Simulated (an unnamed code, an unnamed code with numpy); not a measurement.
# GaP: band edges against volume, part 2 of 2

How do the gap and the masses of GaP follow its volume? The cell was relaxed beforehand at this level; its volume lies 0.1 % over that of the starting entry.

unnamed code; DFT r2SCAN, spin-orbit coupling, plane waves, PAW; PAW set soft_1.

So far, gap (eV): step 4 (band edges, V/V0 = 1) 1.82; step 10 (cell volume -4.0 %) 1.75; step 12 (cell volume +4.0 %) 1.88; step 14 (cell volume -6.0 %) 1.70; step 16 (cell volume +6.0 %) 1.83.

### Step 17. Cell, V/V0 = 0.91

The cell differs from the one that the last finished run ended in (a 3.930 → 3.735 Å, b 3.930 → 3.735 Å, c 3.930 → 3.735 Å).

The input, input.yaml:

```yaml
crystal:
  lattice:
    - [0.0, 2.6413924636, 2.6413924636]
    - [2.6413924636, 0.0, 2.6413924636]
    - [2.6413924636, 2.6413924636, 0.0]
  atoms:
    - { symbol: Ga, position: [0.0, 0.0, 0.0] }
    - { symbol: P, position: [0.75, 0.75, 0.75] }
kpoints:
  mp_grid: { grid: [8, 8, 8] }
hamiltonian:
  xc: r2scan
  pseudopotentials: { kind: paw_fr, paw: { folder: soft_1 } }
scf:
  occupations: { method: gaussian, width: 0.02 }
output:
  forces: true
  stress: true
  eigenvalues: true
magnetization:
  noncollinear: true
  spin_orbit: true
```

Launch:

```
$ dft run input.yaml --threads 4 --pin off --max-ram 9216MiB --backend cpu --events-out ev --progress --plain --runs-dir out
```

The job ended after 8.2 s (4 threads of Intel Xeon at 2.50GHz (Skylake/Cascade Lake), shared host; peak memory 0.62 GiB; 27 s of CPU time).

The pressure is 10.17 GPa.

The run ends at a pressure of 10.17 GPa.

### Step 18. Band edges, V/V0 = 0.91

input.yaml, the sections that differ from step 17:

```yaml
scf:
  occupations: { method: gaussian, width: 0.01 }
  n_extra_bands: 16
output:
  eigenvalues: true
  eigenstates:
    kpoints:
      - [0.0, 0.433480998, 0.433480998]
      - [0.0, 0.436844123, 0.436844123]
      - [0.003363125, 0.433480998, 0.436844123]
      - [0.003363125, 0.436844123, 0.433480998]
      - [0.002378089, 0.435859087, 0.438237175]
      - [-0.002378089, 0.435859087, 0.433480998]
      - [0.002378089, 0.438237175, 0.435859087]
      - [-0.002378089, 0.433480998, 0.435859087]
      [... 204 more points cut here ...]
checkpoint:
  read: start.run
  write: ck
  compress: false
  write_wavefunctions: false
  write_every: 100000
# crystal, kpoints, hamiltonian, magnetization: as in step 17
```

It took 32 s on 4 threads; peak memory 0.71 GiB; 2 min of CPU time.

Principal masses from central differences at 0.008 and 0.03 1/Å; none where several bands meet, where no mass tensor could be fitted or where the gap at the point is too small for a parabola. Band extrema:

```tsv
band	point	k1	k2	k3	valleys in the zone	degeneracy	E - E_VBM (eV)	direct gap there (eV)	m1 (m_e)	m2 (m_e)	m3 (m_e)	DOS mass of one valley (m_e)	conductivity mass (m_e)	non-parabolicity (1/eV)
conduction	Γ-X 0.87	0	0.4335	0.4335	6	2	1.636	4.729	0.219	0.219	1.22	0.388	0.302	-
conduction	L	0	0.5	0	4	2	2.323	3.639	0.145	0.145	1.8	0.335	0.209	-
conduction	Γ	0	0	0	1	2	3.183	3.183	0.169	0.169	0.169	0.169	0.169	-
valence	Γ	0	0	0	1	4	0	3.183	-	-	-	-	-	-
```

The gap is 1.636 eV, -184 meV against the first member of the series.

### Step 19. Cell, V/V0 = 0.88

The cell differs from the one that the last finished run ended in (a 3.735 → 3.694 Å, b 3.735 → 3.694 Å, c 3.735 → 3.694 Å).

input.yaml, the sections that differ from step 18:

```yaml
crystal:
  lattice:
    - [0.0, 2.612041229, 2.612041229]
    - [2.612041229, 0.0, 2.612041229]
    - [2.612041229, 2.612041229, 0.0]
  atoms:
    - { symbol: Ga, position: [0.0, 0.0, 0.0] }
    - { symbol: P, position: [0.75, 0.75, 0.75] }
scf:
  occupations: { method: gaussian, width: 0.02 }
output:
  forces: true
  stress: true
  eigenvalues: true
# kpoints, hamiltonian, magnetization: as in step 18
# checkpoint: removed
```

The job ended after 8.6 s (4 threads; peak memory 0.58 GiB; 27 s of CPU time).

The pressure is 14.81 GPa.

The run ends at a pressure of 14.81 GPa.

### Step 20. Band edges, V/V0 = 0.88

input.yaml, the sections that differ from step 19:

```yaml
scf:
  occupations: { method: gaussian, width: 0.01 }
  n_extra_bands: 16
output:
  eigenvalues: true
  eigenstates:
    kpoints:
      - [0.0, 0.436710668, 0.436710668]
      - [0.0, 0.440036422, 0.440036422]
      - [0.003325754, 0.436710668, 0.440036422]
      - [0.003325754, 0.440036422, 0.436710668]
      - [0.002351663, 0.439062332, 0.441413995]
      - [-0.002351663, 0.439062332, 0.436710668]
      - [0.002351663, 0.441413995, 0.439062332]
      - [-0.002351663, 0.436710668, 0.439062332]
      [... 204 more points cut here ...]
checkpoint:
  read: start.run
  write: ck
  compress: false
  write_wavefunctions: false
  write_every: 100000
# crystal, kpoints, hamiltonian, magnetization: as in step 19
```

Elapsed: 32 s, on 4 threads; peak memory 0.67 GiB; 2 min of CPU time.

Principal masses from central differences at 0.008 and 0.03 1/Å; none where several bands meet, where no mass tensor could be fitted or where the gap at the point is too small for a parabola. Band extrema:

```tsv
band	point	k1	k2	k3	valleys in the zone	degeneracy	E - E_VBM (eV)	direct gap there (eV)	m1 (m_e)	m2 (m_e)	m3 (m_e)	DOS mass of one valley (m_e)	conductivity mass (m_e)	non-parabolicity (1/eV)
conduction	Γ-X 0.87	0	0.4367	0.4367	6	2	1.558	4.796	0.217	0.217	1.32	0.396	0.301	-
conduction	L	0	0.5	0	4	2	2.43	3.805	0.148	0.148	1.95	0.349	0.214	-
conduction	Γ	0	0	0	1	2	3.49	3.49	0.185	0.185	0.185	0.185	0.185	-
valence	Γ	0	0	0	1	4	0	3.49	-	-	-	-	-	-
```

The gap is 1.558 eV, -261 meV against the first member of the series.

### Step 21. The series

This step: DFT r2SCAN, spin-orbit coupling, plane waves, PAW; PAW set soft_1 (unnamed code with numpy post-processing).

Volume imposed; symmetry fixes shape and sites; hole masses are thermal values and scatter by a few per cent. Series, by row:

```tsv
V/V0	strain of the first free axis	strain of the second free axis	pressure (GPa)	volume (Å³/atom)	gap (eV)	VBM	CBM	electron conductivity mass (m_e)	hole conductivity mass (m_e)	next valence level below the top (eV)
0.88	-	-	14.81	17.82	1.558	Γ	Γ-X 0.87	0.301	0.429	0.0859
0.91	-	-	10.17	18.43	1.636	Γ	Γ-X 0.87	0.302	0.447	0.0846
0.94	-	-	6.22	19.04	1.704	Γ	Γ-X 0.86	0.302	0.466	0.0834
0.96	-	-	3.92	19.44	1.746	Γ	Γ-X 0.86	0.303	0.477	0.0826
0.98	-	-	1.86	19.85	1.784	Γ	Γ-X 0.86	0.304	0.49	0.0819
1	-	-	0	20.25	1.819	Γ	Γ-X 0.85	0.305	0.501	0.0812
1.02	-	-	-1.67	20.66	1.851	Γ	Γ-X 0.85	0.306	0.513	0.0805
1.04	-	-	-3.16	21.06	1.88	Γ	Γ-X 0.84	0.305	0.524	0.0798
1.06	-	-	-4.5	21.47	1.826	Γ	L	0.198	0.534	0.0792
```

### Step 22. Outcome

```yaml
v_v0_0p88: gap 1.558 eV, electron conductivity mass 0.301 mₑ, pressure 14.8 GPa
v_v0_0p91: gap 1.636 eV, electron conductivity mass 0.302 mₑ, pressure 10.2 GPa
v_v0_0p94: gap 1.704 eV, electron conductivity mass 0.302 mₑ, pressure 6.2 GPa
v_v0_0p96: gap 1.746 eV, electron conductivity mass 0.303 mₑ, pressure 3.9 GPa
v_v0_0p98: gap 1.784 eV, electron conductivity mass 0.304 mₑ, pressure 1.9 GPa
v_v0_1: gap 1.819 eV, electron conductivity mass 0.305 mₑ, pressure 0.0 GPa
v_v0_1p02: gap 1.851 eV, electron conductivity mass 0.306 mₑ, pressure -1.7 GPa
v_v0_1p04: gap 1.880 eV, electron conductivity mass 0.305 mₑ, pressure -3.2 GPa
v_v0_1p06: gap 1.826 eV, electron conductivity mass 0.198 mₑ, pressure -4.5 GPa
```

What this shows: A parabola through the 5 volumes nearest rest with the conduction minimum at Γ–X gives dE_g/dlnV = 1.67 eV at V/V0 = 1, and the pressures give a bulk modulus of 88 GPa there, so the gap moves by -19 meV/GPa. The structure type is kept, and no dislocations or phase changes relieve the strain. Masses in the series are curvatures where the edge is a single band and thermal averages where it is degenerate or crowded, so they are not all alike in kind. Semilocal functionals usually give gaps that are too small, and light masses that are too light along with them. The PAW files were made for PBE, whichever functional acts on the valence electrons.

[Launcher and loader lines and one remark on files are left out of these logs.]

[Logs are printed without paths, hosts, clocks, repeated set-up lines and the standing remarks that a program may print on its own settings, such as how far it seeks lower states.]

[Hosts, paths, dates, database ids (printed as entryN), source tags and the programs' standing remarks are cut or masked in the printed files.]
